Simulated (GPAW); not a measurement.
## Energy-loss spectra of HfTa at finite momentum

Aim: the loss function of HfTa against energy and momentum transfer, as electron energy-loss or inelastic X-ray scattering sees it.

Program: GPAW 26.7.0. Level of theory: DFT, PBE, plane-wave PAW (GPAW data sets), scalar-relativistic, RPA, finite momentum transfer. Results are calculated unless marked as measured.

Report form: the programs' logs are mostly left out.

**1. The starting structure**

It takes space group Cmmm (No. 65, orthorhombic). Conventional cell: a = 3.425 Å, b = 4.799 Å, c = 4.848 Å, α = 90.00°, β = 90.00°, γ = 90.00°. Nearest to Ta lie 4 Ta at 2.95 Å and 4 Hf at 2.97 Å. Nearest to Hf lie 4 Hf at 2.95 Å and 4 Ta at 2.97 Å. Farther neighbours are not listed.

As a file:

```cif
data_structure
_symmetry_space_group_name_H-M 'Cmmm'
_symmetry_Int_Tables_number 65
_cell_length_a 3.4255
_cell_length_b 4.7992
_cell_length_c 4.8476
_cell_angle_alpha 90.000
_cell_angle_beta 90.000
_cell_angle_gamma 90.000
_cell_volume 79.69
loop_
_atom_site_label
_atom_site_type_symbol
_atom_site_symmetry_multiplicity
_atom_site_Wyckoff_symbol
_atom_site_fract_x
_atom_site_fract_y
_atom_site_fract_z
_atom_site_occupancy
Ta1 Ta 2 c 0.50000 0.00000 0.50000 1
Hf1 Hf 2 a 0.00000 0.00000 0.00000 1
```

**2. Ground state**

The self-consistent density comes first; it also tells whether there is a gap, which decides the occupations and the need for a Drude term.

This step: DFT, PBE, plane-wave PAW (GPAW data sets), scalar-relativistic, ground state (GPAW 26.7.0).

The input, gs.py:

```python
from ase import Atoms
from ase.dft.bandgap import bandgap
from gpaw import GPAW, PW, FermiDirac

atoms = Atoms(['Ta', 'Hf'],
              cell=[[1.71274700, -2.39960100, 0.00000000],
                    [1.71274700, 2.39960100, 0.00000000],
                    [0.00000000, 0.00000000, 4.84755500]],
              scaled_positions=[[0.50000000, 0.50000000, 0.50000000],
                                [0.00000000, 0.00000000, 0.00000000]],
              pbc=[True, True, True])
atoms.calc = GPAW(mode=PW(450), xc='PBE', kpts={'size': (8, 8, 5), 'gamma': True},
                  occupations=FermiDirac(0.05), maxiter=150, txt='gs.txt')
print('energy (eV)', atoms.get_potential_energy())
print('Fermi level (eV)', atoms.calc.get_fermi_level())
print('valence electrons', atoms.calc.get_number_of_electrons())
print('gap (eV)', bandgap(atoms.calc, output=None)[0])
print('direct gap (eV)', bandgap(atoms.calc, direct=True, output=None)[0])
atoms.calc.write('gs.gpw')
```

Started as:

```bash
$ OMP_NUM_THREADS=1 python gs.py
```

Wall time 14 s (1 thread of Arm Neoverse V2, shared host); peak memory 0.16 GiB.

Numbers from this step:

```
energy       : -17.05 eV
Fermi energy : 10.75 eV
electrons    : 25
```

There are states at the Fermi level within the smearing, so the occupations stay smeared.

**3. Bands for the response**

The response needs many more empty bands than the density does.

This step: DFT, PBE, plane-wave PAW (GPAW data sets), scalar-relativistic, bands at fixed density (GPAW 26.7.0).

The input, nscf.py:

```python
from ase.dft.bandgap import bandgap
from gpaw import GPAW, FermiDirac

calc = GPAW('gs.gpw').fixed_density(kpts={'size': (16, 16, 10), 'gamma': True}, nbands=41, convergence={'bands': 35},
                                    occupations=FermiDirac(0.05), txt='nscf.txt')
print('gap (eV)', bandgap(calc, output=None)[0])
print('direct gap (eV)', bandgap(calc, direct=True, output=None)[0])
print('top band over the Fermi level (eV)', min(calc.get_eigenvalues(kpt=k)[34] for k in range(len(calc.get_ibz_k_points()))) - calc.get_fermi_level())
calc.write('full.gpw', mode='all')
```

Started as:

```bash
$ OMP_NUM_THREADS=1 python nscf.py
```

Elapsed: 4.3 min, on 1 thread; peak memory 0.48 GiB.

**4. Loss at finite momentum**

The inverse dielectric function at finite momentum is what electrons and inelastic X-rays measure.

This step: DFT, PBE, plane-wave PAW (GPAW data sets), scalar-relativistic, RPA, finite momentum transfer (GPAW 26.7.0).

The input, eels.py:

```python
import numpy as np
from gpaw.response.df import DielectricFunction

df = DielectricFunction('full.gpw', frequencies={'type': 'nonlinear', 'domega0': 0.03, 'omega2': 8},
                        ecut=30,
                        eta=0.1,
                        nbands=35,
                        txt='df.txt')
for i, q_c in enumerate([[0.0000000000, 0.0625000000, 0.0000000000], [0.0000000000, 0.1875000000, 0.0000000000], [0.0000000000, 0.3125000000, 0.0000000000], [0.0000000000, 0.5000000000, 0.0000000000], [0.0000000000, 0.7500000000, 0.0000000000], [0.0000000000, 1.0000000000, 0.0000000000]]):
    df.get_eels_spectrum(xc='RPA', q_c=np.array(q_c), filename=f'eels_{i}.csv')
```

Started as:

```bash
$ OMP_NUM_THREADS=1 python eels.py
```

Run time: 3.4 min. Hardware: 1 thread; peak memory 0.29 GiB.

This step gave:

- centre of weight of the strongest loss peak in the window: 20.24 eV

The loss function −Im 1/ε(q,E) has structure finer than the step of the table below, so its rows give means over 1 eV, whole bins alone (the curve runs from 0 to 26.9 eV). Peaks (eV: height): q = 0.14 Å⁻¹ 20.4: 4.43; q = 0.42 Å⁻¹ 20.4: 3.45; q = 0.70 Å⁻¹ 20.6: 2.38; q = 1.13 Å⁻¹ 21.0: 1.22; q = 1.69 Å⁻¹ 21.0: 0.704, 23.9: 0.546.

The momentum lies along (0.81, 0.58, 0.00); shown as far as the bands summed reach, 27 eV; sum at mesh points, not converged in k. Table of loss function −Im 1/ε(q,E) by energy loss; means over each step:

```csv
energy loss (eV),q = 0.14 Å⁻¹,q = 0.42 Å⁻¹,q = 0.70 Å⁻¹,q = 1.13 Å⁻¹,q = 1.69 Å⁻¹
1,0.0103,0.0205,0.0298,0.0395,0.0524
2,0.0789,0.0670,0.0570,0.0567,0.0626
3,0.0724,0.0652,0.0652,0.0830,0.0928
4,0.0712,0.0736,0.0898,0.131,0.144
5,0.0740,0.0851,0.103,0.136,0.165
6,0.0806,0.0954,0.114,0.151,0.178
7,0.140,0.144,0.155,0.175,0.164
8,0.196,0.212,0.201,0.192,0.158
9,0.204,0.249,0.299,0.261,0.168
10,0.223,0.308,0.379,0.387,0.200
11,0.297,0.316,0.381,0.386,0.215
12,0.374,0.361,0.360,0.308,0.199
13,0.402,0.369,0.332,0.311,0.192
14,0.358,0.362,0.390,0.336,0.228
15,0.401,0.495,0.450,0.348,0.268
16,0.522,0.585,0.513,0.371,0.315
17,0.736,0.758,0.650,0.527,0.366
18,1.63,1.36,0.996,0.723,0.440
19,2.64,2.37,1.68,0.996,0.500
20,3.98,3.01,2.08,1.15,0.555
21,3.39,2.75,2.28,1.20,0.657
22,1.63,1.60,1.68,1.10,0.532
23,0.864,0.957,1.19,1.02,0.470
24,0.461,0.534,0.820,0.925,0.531
25,0.249,0.296,0.489,0.721,0.523
26,0.174,0.220,0.363,0.575,0.487
```

**5. Results**

```
centre of weight of the strongest loss peak in the window (loss at finite momentum, q = 0.14 per Å) : 20.2 eV
```

What this shows: At q = 0.14 Å⁻¹ the loss function has distinct maxima near 20.4 eV. Loss at finite momentum: the centre of weight of the main loss peak, taken over the points above half height, moves from 20.2 eV at q = 0.14 Å⁻¹ to 21.4 eV at 1.13 Å⁻¹. Heights and fine structure depend on the k-mesh and the broadening typed. Spin-orbit coupling is left out although heavy atoms are present. The window ends at 27 eV, and stronger loss can lie above it. 

[Machine, clock and banner lines and Python warnings are left out of the logs.]

[Logs are printed without paths, hosts, clocks, repeated set-up lines and the standing remarks that a program may print on its own settings, such as how far it seeks lower states.]

[Hosts, paths, dates, database ids (printed as entryN), source tags and the programs' standing remarks are cut or masked in the printed files.]
